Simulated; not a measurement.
# Charge state 0 of H_F in KZnF3 (Pm-3m), part 2 of 2

Wanted: the geometry of H_F at charge 0 in KZnF3 (Pm-3m), and the states that it brings. We take a cell of 40 host atoms with 1 F taken out and 1 H put in.

Plane-wave PAW DFT, PBE; relaxation and single points of a defect supercell.

So far: The structure; Relaxation, PBE.

### 3. Single point

Level of this step: plane-wave PAW DFT, PBE; single point of a neutral defect supercell on the structure relaxed with PBE.

This run also reports how far each state near the gap is spread.

q0.point/input.yaml reads:

```yaml
crystal:
  checkpoint: "../q0.relax.run"
  host: checkpoint
basis:
  ecutwfc: 420
  xc_grid: 2
hamiltonian:
  xc: pbe
kpoints:
  mp_grid: { grid: [1, 1, 1], shift: [0.25, 0.25, 0.25] }
scf:
  occupations: { method: fixed }
  max_iter: 80
output:
  forces: true
  eigenvalues: true
  charged_corrections:
    epsilon: 2.38
    static_epsilon: 10.61
    defect_position: [0.25, 0.5, 0.25]
  eigenstates: { localisation: true }
  populations: true
  band_densities: [{ bands: [v1, v1] }, { bands: [c1, c1] }]
  write_density: true
  write_potential: true
  volumetric_format: npy
  elf: true
checkpoint:
  read: "../q0.relax.run"
  write: "../q0.point.run"
  compress: false
  write_wavefunctions: false
  write_every: 100000
```

The run is started by

```sh
> dft run input.yaml --threads 2 --pin off --max-ram 3768MiB --backend cpu --events-out ev --progress --plain --runs-dir out
```

Numbers of over 12 decimals in the logs are rounded to 6 here.

Log:

```text
[...]
crystal.checkpoint: the structure is that of <dir>, a `relax` run, at its step 15: its result, under pbe at a charge of 0 e; 40 atoms read, 0 with a starting moment; crystal.structure_sha256 for this input is
[...]
Crystal: 40 atoms, lattice volume = 562.551 Å³
Basis set: ecut = 420 eV, 11067 PW (Γ), exchange–correlation on 120×120×120 points (8 copies of the dense FFT grid, shifted against one another)
Bands: 205, of which v1, the nominal top of the filled ones, is band 165 counted from 1 (164 counted from 0)
Symmetry: 1 space group operations
[...]
k-points: 1
[...]
Stability of the state it starts from, as read at its close in the unpolarized treatment: not read negative (Ritz values of 1 − χ₀K, real part plus size of imaginary part, from 1.1 to 1.2, by its mixing steps under no symmetry)
[...]
SCF iter   1: F=—  HF=-57496.573439 eV  |F-HF|=—  |Δ(HF+E_count)|=         —  Δρ=2.54e-6  dr2=2.32e-8  ethr=2.22e-11  ⟨swp⟩=3.0  Hψ=507  notcnv=0
[...]
SCF iter   2: F=-57496.573439 eV  HF=-57496.573439 eV  |F-HF|=2.04e-10  |Δ(HF+E_count)|=   6.27e-9  Δρ=9.30e-7  dr2=5.86e-9  ethr=7.02e-12  ⟨swp⟩=7.0  Hψ=1072  notcnv=0
SCF 1 converged in 2 iterations: F = -57496.573439 eV  dr2 = 5.86e-9
[...]
SCF converged after 2 iterations
Free energy (F): -57496.573439 eV
[...]
Internal energy: -57496.573439 eV  (E = F + TS)
E sigma→0 (E₀):  -57496.573439 eV
Fermi energy:    3.566294 eV
[...]
--- Forces (eV/Å), atoms counted from 1 ---
  atom   1  K      0.00064633     0.00036321     0.00058338
  atom   2  Zn     0.00006566    -0.00498404    -0.00045177
  atom   3  F      0.00027840     0.00012107     0.00006163
  [... 1 atom left out ...]
  atom   5  F     -0.00038613     0.00035251     0.00085734
  [... 4 atoms left out ...]
  atom  10  F      0.00030134    -0.00014899     0.00045569
  [... 1 atom left out ...]
  atom  12  Zn    -0.00025567     0.00421643     0.00007065
  atom  13  F     -0.00171360     0.00165310     0.00012856
  atom  14  H     -0.00010246     0.00145506    -0.00013441
  atom  15  F      0.00010523     0.00111124    -0.00108771
  [... 4 atoms left out ...]
  atom  20  F      0.00025629     0.00156119     0.00096957
  [... 12 atoms left out ...]
  atom  33  F      0.00045985     0.00132649    -0.00025198
  [... 7 atoms left out ...]
  max |Σ_I F_I| component: 2.32e-5 eV/Å
--- Band table (eV) ---
[...]
--- Löwdin populations: 40 sites ---
  site symbol       q [e]
     0      K      8.1908
     1     Zn     10.5215
     2      F      7.7261
  [... 1 atom left out ...]
     4      F      7.7261
  [... 4 atoms left out ...]
     9      F      7.7243
  [... 1 atom left out ...]
    11     Zn     10.4960
    12      F      7.7248
    13      H      1.5469
    14      F      7.7248
  [... 4 atoms left out ...]
    19      F      7.7266
  [... 12 atoms left out ...]
    32      F      7.7266
  [... 7 atoms left out ...]
  spilling = 0.004542 (of n_electrons = 330.000000)
--- Band densities, each state counted as filled ---
  window                                       electrons  max residual (eV)  cut levels
  bands: [v1, v1]                               2.000000             2.9e-9           0
  bands: [c1, c1]                               2.000000             4.5e-5           0
```

Elapsed: 8.4 s, on 2 threads of Arm Neoverse V2, shared host; peak memory 0.87 GiB.

From eigenstates.tsv, first k-point; energies on the run's zero. The participation number counts the atoms that a state is spread over, of 40; bands count from 0.

```
spin  band  energy (eV)  occupation  participation  largest share on  share
both   159        2.550        2.00           14.3                F4   0.20
both   160        2.876        2.00           13.9               Zn2   0.10
both   161        2.961        2.00           13.3              Zn27   0.13
both   162        2.964        2.00           19.0              Zn17   0.09
both   163        2.977        2.00           21.6              Zn17   0.08
both   164        3.566        2.00            6.3               H14   0.35
both   165        7.893        0.00           28.9               Zn2   0.07
both   166        8.617        0.00           18.7               Zn2   0.13
both   167        9.291        0.00           21.3               Zn7   0.09
both   168        9.741        0.00           24.0              Zn27   0.10
both   169       10.030        0.00           24.1              Zn27   0.10
```

Under PBE at one point at (¼, ¼, ¼), the highest filled state is spread over 6 of 40 atoms, and the lowest empty one, 4.33 eV above it, is spread over 29 of 40 atoms.

Valence electrons by atom (Löwdin), nearest atoms first, with the excess over far atoms of the same element, which can also hold differences between inequivalent host sites (the log counts sites from 0):

```
atom  distance from the centre (Å)  electrons  excess
 H14                          0.05      1.547       -
 Zn2                          1.71     10.521   0.075
Zn12                          1.94     10.496   0.049
  F3                          2.87      7.726   0.002
 F13                          2.87      7.725   0.000
  F5                          2.87      7.726   0.002
 F20                          2.87      7.727   0.002
 F15                          2.88      7.725   0.000
```

Smooth density of the highest filled band in the bc plane at fractional x = 0.250, through the centre, with atoms of Zn and F and H within 0.45 Å of it.

Ten steps, logarithmic in the rise over the least value, from '_' (0.00 Å⁻³) to '@' (0.54 Å⁻³), each cell a mean:
```
______..==##==..________________::**==..______
______..::==::__________________::==--..______
________....____________________........______
__________....__________________..::..________
--::______----..______..________::==::______..
==--..__..====..______....____..==**==..__::==
..________::--__________..______::==::____..--
__________....____________________..__________
________......__________________..::..________
______..::--::__________________::++--..______
______..--**==::________________--##++::______
______..::++##++..____________--####::________
__________--**==____......____::****::________
__________........::::----::..__..::__________
____________..::::--==++++==::......__________
::::..__..::++++--==**####**--::++++--..__::::
**==::..--**@@@@**++##@@@@##==**@@@@##==..++**
**==::..--**@@@@**++##@@@@##==**@@@@##==..++**
::::..__....==++--==**####**--::==++::..__::::
____________..::::--==++++==::......__________
__________..::..__..::----::..__....__________
__________--**==..__......____::++++::________
______..--++##++..____________--****::________
```
Columns run along b (8.3 Å), rows up along c (8.3 Å). Atoms in or near the plane, at fractional coordinates: Zn at (0.29, 0.25), F at (0.98, 0.25), F at (0.25, 0.00), Zn at (0.25, 0.75), F at (0.00, 0.75), F at (0.25, 0.50), Zn at (0.73, 0.25), H at (0.51, 0.25), F at (0.74, 0.00), Zn at (0.75, 0.75), F at (0.50, 0.75), F at (0.74, 0.50).

Smooth density of the lowest empty band in the bc plane at fractional x = 0.250, through the centre, with atoms of Zn and F and H within 0.45 Å of it.

Ten even steps from '0' (-0.015 Å⁻³) to '9' (0.068 Å⁻³), each cell a mean:
```
22211232111111114931111
22222222221111112322221
12223333221111222222221
21234443321111223333221
42234223322332232123222
63233003325872231013323
32233223223322233134322
11233333221112233443221
11222222211112222332221
12222232111111212222222
11112762111111113421122
11112772111111124631111
11112552111112212221111
11222222221122222222221
11223333322222344432211
21234433332233454343212
31235401333554541133225
32235401344544441133224
21234544443223343333212
12223344432222233222211
12222222222111222222211
12211332222111123521111
12112573111111113931111
```
Columns run along b (8.3 Å), rows up along c (8.3 Å). Atoms in or near the plane, at fractional coordinates: Zn at (0.29, 0.25), F at (0.98, 0.25), F at (0.25, 0.00), Zn at (0.25, 0.75), F at (0.00, 0.75), F at (0.25, 0.50), Zn at (0.73, 0.25), H at (0.51, 0.25), F at (0.74, 0.00), Zn at (0.75, 0.75), F at (0.50, 0.75), F at (0.74, 0.50).

Electrostatic potential energy in the bc plane at fractional x = 0.250, through the centre, with atoms of Zn and F and H within 0.45 Å of it. With pseudopotentials it is smooth inside the atoms' cores, unlike the true potential.

Ten even steps from '_' (-39 eV) to '@' (10 eV), each cell a mean:
```
@@@@@@@@**..__++@@@@@@@@@@@@@@##..__--@@@@@@@@
@@@@@@@@@@****%%@@@@@@@@@@@@@@@@**++%%@@@@@@@@
@@@@@@@@%%%%%%%%@@@@@@@@@@@@@@@@%%%%%%@@@@@@@@
##@@@@%%**====**%%@@@@##%%@@@@##++==++##@@@@%%
..==%%##--....--##%%==..::##%%++::..::++%%##::
__::##**::____::**##::____++%%==..__..==%%++__
..==%%##--....--##%%==..::##%%++::..::++%%##::
##@@@@%%**====**%%@@@@##%%@@@@##++==++##@@@@%%
@@@@@@@@@@%%%%%%@@@@@@@@@@@@@@@@%%%%%%@@@@@@@@
@@@@@@@@@@****%%@@@@@@@@@@@@@@@@**++##@@@@@@@@
@@@@@@@@**..__==@@@@@@@@@@@@@@##..__--@@@@@@@@
@@@@@@@@++____--@@@@@@@@@@@@@@**____::%%@@@@@@
@@@@@@@@%%--::**@@@@@@@@@@@@@@%%==::**@@@@@@@@
@@@@@@@@@@%%%%%%@@@@@@@@@@@@@@@@%%%%@@@@@@@@@@
@@@@@@@@@@%%****%%@@@@@@@@@@@@%%****##@@@@@@@@
++%%@@@@%%==::::==%%@@%%%%@@%%++::::==##@@##==
__++@@@@**::____::**%%--==%%##--____::**%%--__
__++@@@@**::____::**%%--==%%##--____::**%%--__
++@@@@@@%%==::::++%%@@%%%%@@%%++--::==##@@%%==
@@@@@@@@@@%%****%%@@@@@@@@@@@@%%##**##@@@@@@@@
@@@@@@@@@@%%##%%@@@@@@@@@@@@@@@@%%%%@@@@@@@@@@
@@@@@@@@##::::**@@@@@@@@@@@@@@%%==::**@@@@@@@@
@@@@@@@@++____--@@@@@@@@@@@@@@**____::%%@@@@@@
```
Columns run along b (8.3 Å; values clipped at the 3rd and 97th percentile), rows up along c (8.3 Å). Atoms in or near the plane, at fractional coordinates: Zn at (0.29, 0.25), F at (0.98, 0.25), F at (0.25, 0.00), Zn at (0.25, 0.75), F at (0.00, 0.75), F at (0.25, 0.50), Zn at (0.73, 0.25), H at (0.51, 0.25), F at (0.74, 0.00), Zn at (0.75, 0.75), F at (0.50, 0.75), F at (0.74, 0.50).

From the caveats of place-levels on the PBE run of this state at one point at (¼, ¼, ¼), each cut to its opening words:

- charge 0: its alignment with the host at atomic sites is doubtful: the mean over the far sites moves by +0.0645 eV from their farther parts to their nearer, more than [...]
- charge 0: its displacements don't fall off away from the defect: farther atoms stand 0.03 Å off the host's places

### 4. What came out

```
charge                                                                 : 0
total moment                                                           : none, the run has no spin polarisation
energy gained in the first finished relaxation of this state as set up : 0.21 eV, from the randomly displaced start
largest displacement from the ideal sites                              : 0.35 Å
neighbours of H14                                                      : Zn 1.77, Zn 1.89, F 2.84, F 2.84, F 2.84, F 2.84 Å
move of H14 off its site                                               : 0.05 Å
highest filled state at the first k-point                              : spread over 6 of 40 atoms
lowest empty state at the first k-point                                : 4.33 eV above it, spread over 29 of 40 atoms
```

In words: At charge 0 the cell relaxes by 0.21 eV from its start (a figure that depends in part on that start) in its first finished relaxation; after the last one (PBE) atoms stand up to 0.35 Å from the ideal sites; at the first k-point the highest filled state is spread over 6 of 40 atoms and the lowest empty one lies 4.33 eV above it. place-levels (PBE) holds charge 0 at 0 μB, and puts (+1/0) at 0.41 eV and (0/−1) at 3.75 eV (with band filling) above the valence top, with a gap of 3.71 eV. The energy fell by 0.209 eV from the randomly displaced start; against the sites as typed, Zn2 ends farthest off, by 0.35 Å, once the mean shift is taken out. Keep in mind: one k-point off the zone centre stands for the whole zone; the images are only 8.3 Å apart; PBE makes the gap too small and tends to spread out bound carriers.

[Logs are printed without paths, hosts, clocks, repeated set-up lines and the standing remarks that a program may print on its own settings, such as how far it seeks lower states.]

[Hosts, paths, dates, database ids (printed as entryN), source tags and the programs' standing remarks are cut or masked in the printed files.]

[A defect's name tells the site on which it was built; relaxed atoms can leave that site.]

[For some hosts the program warned that the k-mesh of the response run may be too coarse for force constants and the static dielectric constant; such warnings are not shown here.]
